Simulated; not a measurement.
**Lattice dynamics of GaSe (R3m)**

Aim: the vibrations of GaSe (R3m), their spectra, and whether the structure is stable.

Method: DFT PBEsol, scalar-relativistic, plane waves, PAW.

Most raw output is cut from this account.

**1. The starting structure**

The structure is trigonal, space group R3m (No. 160). The conventional cell has a = 3.774 Å, b = 3.774 Å, c = 26.114 Å, α = 90.00°, β = 90.00°, γ = 120.00°. Nearest to Ga lie 1 Ga at 2.44 Å and 3 Se at 2.47 Å. Nearest to Se lie 3 Ga at 2.47 Å. Nearest to Se lie 3 Ga at 2.47 Å. Farther neighbours and most contacts between anions are not listed.

**2. Relaxation**

The cell and atoms are relaxed, since residual forces and stress would shift the frequencies.

Contents of input.yaml:

```yaml
crystal:
  lattice:
    - [1.8870902652, 1.0895120726, 8.7046986292]
    - [-1.8870902652, 1.0895120726, 8.7046986292]
    - [0.0, -2.1790241452, 8.7046986292]
  atoms:
    - { symbol: Ga, position: [0.95318656, 0.95318656, 0.95318656] }
    - { symbol: Ga, position: [0.04646048, 0.04646048, 0.04646048] }
    - { symbol: Se, position: [0.24232763, 0.24232763, 0.24232763] }
    - { symbol: Se, position: [0.42402533, 0.42402533, 0.42402533] }
kpoints:
  mp_grid: { grid: [9, 9, 9] }
hamiltonian:
  xc: pbesol
scf:
  occupations: { method: gaussian, width: 0.02 }
output:
  forces: true
  stress: true
  eigenvalues: true
relax:
  adjacent_minimum: "off"
  f_tol: 0.005
  max_steps: 80
  cell: { stress_tol: 0.05 }
```

Command:

```
$ dft run input.yaml --threads 4 --pin off --max-ram 14336MiB --backend cpu --events-out ev --progress --plain --runs-dir out
```

The job ended after 77 s (4 threads of Arm Neoverse V1, shared host; peak memory 0.59 GiB).

Step by step:

| step | energy less that of the first step (eV) | largest force component (eV/Å) | pressure (GPa) | volume (Å³) |
| --- | --- | --- | --- | --- |
| 1 | 0.0000 | 0.0525 | -0.55 | 107.38 |
| 2 | -0.0054 | 0.1037 | -0.18 | 104.12 |
| 3 | -0.0085 | 0.0084 | -0.06 | 104.06 |
| 4 | -0.0111 | 0.0379 | 0.02 | 102.81 |
| 5 | -0.0135 | 0.0895 | 0.37 | 98.04 |
| 6 | -0.0148 | 0.0358 | -0.03 | 100.48 |
| 7 | -0.0154 | 0.0032 | 0.00 | 99.64 |
| 8 | -0.0155 | 0.0011 | 0.00 | 99.31 |
| 9* | -0.0143 | 0.0009 | 0.00 | 99.31 |

Relaxation steps marked * repeat the geometry before them on a plane-wave basis chosen anew for their cell, so energy and pressure can jump there.

The run keeps the 6 symmetry operations that it works with, so distortions that break them were not tested.

| conventional cell, symmetrised | before | after | change |
| --- | --- | --- | --- |
| a (Å) | 3.774 | 3.747 | -0.7 % |
| b (Å) | 3.774 | 3.747 | -0.7 % |
| c (Å) | 26.114 | 24.501 | -6.2 % |
| volume (Å³/atom) | 26.85 | 24.83 | -7.5 % |

The atoms that moved most (Å, as changes of fractional coordinates times the final cell):

| atom | dx | dy | dz | length |
| --- | --- | --- | --- | --- |
| Se3 | 0.000 | 0.000 | -0.162 | 0.162 |
| Se4 | 0.000 | 0.000 | 0.162 | 0.162 |
| Ga2 | 0.000 | 0.000 | 0.074 | 0.074 |
| Ga1 | 0.000 | 0.000 | -0.073 | 0.073 |

This step gave:

```
pressure           : 0.001651 GPa
gap on the k-mesh  : 1.146 eV
volume per atom    : 24.83 Å³
direct gap on mesh : 1.146 eV
```

In this step the volume went from 26.85 to 24.83 Å³/atom.

**3. Tight relaxation**

Phonons need a cell at rest on their own settings, so the relaxation is repeated with tight tolerances on forces and stress on the k mesh and occupations of the first response run.

Contents of input.yaml:

```yaml
crystal:
  lattice:
    - [1.8735719927, 1.0817072943, 8.1669317036]
    - [-1.8735719927, 1.0817072943, 8.1669317036]
    - [0.0, -2.1634145887, 8.1669317036]
  atoms:
    - { symbol: Ga, position: [0.9501916188, 0.9501916188, 0.9501916188] }
    - { symbol: Ga, position: [0.0494629986, 0.0494629986, 0.0494629986] }
    - { symbol: Se, position: [0.2357120502, 0.2357120502, 0.2357120502] }
    - { symbol: Se, position: [0.4306333324, 0.4306333324, 0.4306333324] }
kpoints:
  mp_grid: { grid: [9, 9, 9] }
hamiltonian:
  xc: pbesol
scf:
  occupations: { method: fixed }
output:
  forces: true
  stress: true
  eigenvalues: true
relax:
  adjacent_minimum: "off"
  f_tol: 0.001
  max_steps: 60
  cell: { stress_tol: 0.01 }
```

The job ended after 16 s (4 threads; peak memory 0.55 GiB).

Little changed from the start: no atom moved by 0.005 Å and no cell edge by 0.1 %.

This step gave:

| Quantity | Value |
| --- | --- |
| pressure | 0.001647 GPa |

The largest force component left is 0.92 meV/Å and the pressure is 0.002 GPa, within the tolerances set. The cell now holds 24.83 Å³/atom.

**4. Linear response at the zone centre**

The zone centre is the only wavevector solved here; it holds the modes that light can see, as far as symmetry allows. No field response is asked.

Changes to input.yaml since step 3:

```diff
@@ -17,9 +17,4 @@
 output:
-  forces: true
-  stress: true
   eigenvalues: true
-relax:
-  adjacent_minimum: "off"
-  f_tol: 0.001
-  max_steps: 60
-  cell: { stress_tol: 0.01 }
+phonons:
+  method: dfpt
```

Run time: 6.4 min. Hardware: 4 threads; peak memory 2.7 GiB; 25 min of CPU time.

This step gave:

```
sum-rule residual before enforcement                    : 1.13e-4 eV/Å²
point group                                             : 3m
highest optical mode at the zone centre (no LO-TO term) : 303.7 cm⁻¹
lowest optical zone-centre mode                         : 54.78 cm⁻¹
```

Without the LO-TO term. Patterns of degenerate modes are one choice out of their space. The modes at Γ (shares of kinetic energy by element, %):

| mode | frequency (cm⁻¹) | symmetry | Ga % | Se % |
| --- | --- | --- | --- | --- |
| 1 | 0.0 | acoustic | 47 | 53 |
| 2 | 0.0 | acoustic | 47 | 53 |
| 3 | 0.0 | acoustic | 47 | 53 |
| 4 | 54.8 | E | 47 | 53 |
| 5 | 54.8 | E | 47 | 53 |
| 6 | 127.2 | A1 | 15 | 85 |
| 7 | 204.3 | E | 53 | 47 |
| 8 | 204.3 | E | 53 | 47 |
| 9 | 209.3 | E | 53 | 47 |
| 10 | 209.3 | E | 53 | 47 |
| 11 | 235.9 | A1 | 53 | 47 |
| 12 | 303.7 | A1 | 85 | 15 |

Displacements in mode 5 (54.8 cm⁻¹), the largest set to 1:
```
Ga1 -1.00  0.00  0.00
Ga2  1.00  0.00  0.00
Se3 -0.99  0.00  0.00
Se4  0.99  0.00  0.00
```

Displacements in mode 8 (204.3 cm⁻¹), the largest set to 1:
```
Ga1 -0.89  0.00  0.00
Ga2  1.00  0.00  0.00
Se3  0.79  0.00  0.00
Se4 -0.89  0.00  0.00
```

Before it was imposed, the acoustic sum rule was missed by 1.1e-4 eV/Å². Small misses are needed for a sound result but don't prove that mesh and cutoff are converged. The lowest optical mode is real, 54.8 cm⁻¹.

**5. Results**

```yaml
space_group_after_relaxation_within_0p01_a: R3m
volume_per_atom: 24.8 Å³
gap_on_the_k_mesh: 1.15 eV
highest_optical_mode_at_the_zone_centre_no_lo_to_term: 304 cm⁻¹
lowest_optical_zone_centre_mode: 54.8 cm⁻¹
imaginary_modes_at_gamma_the_only_wavevector_solved: none
```

What this shows: The structure is stable against zone-centre distortions, since no mode there is imaginary; other wavevectors were not solved, so zone-boundary instabilities are untested. Without the field, the optical modes at Γ span 55 to 304 cm⁻¹. No dispersion was computed. The highest mode in this list at Γ, 303.7 cm⁻¹, is mostly motion of Ga (85 % of the kinetic energy). These are harmonic frequencies at zero temperature: anharmonic shifts, linewidths and thermal expansion are left out.

[Logs are printed without paths, hosts, clocks, repeated set-up lines and the standing remarks that a program may print on its own settings, such as how far it seeks lower states.]

[Hosts, paths, dates, database ids (printed as entryN), source tags and the programs' standing remarks are cut or masked in the printed files.]
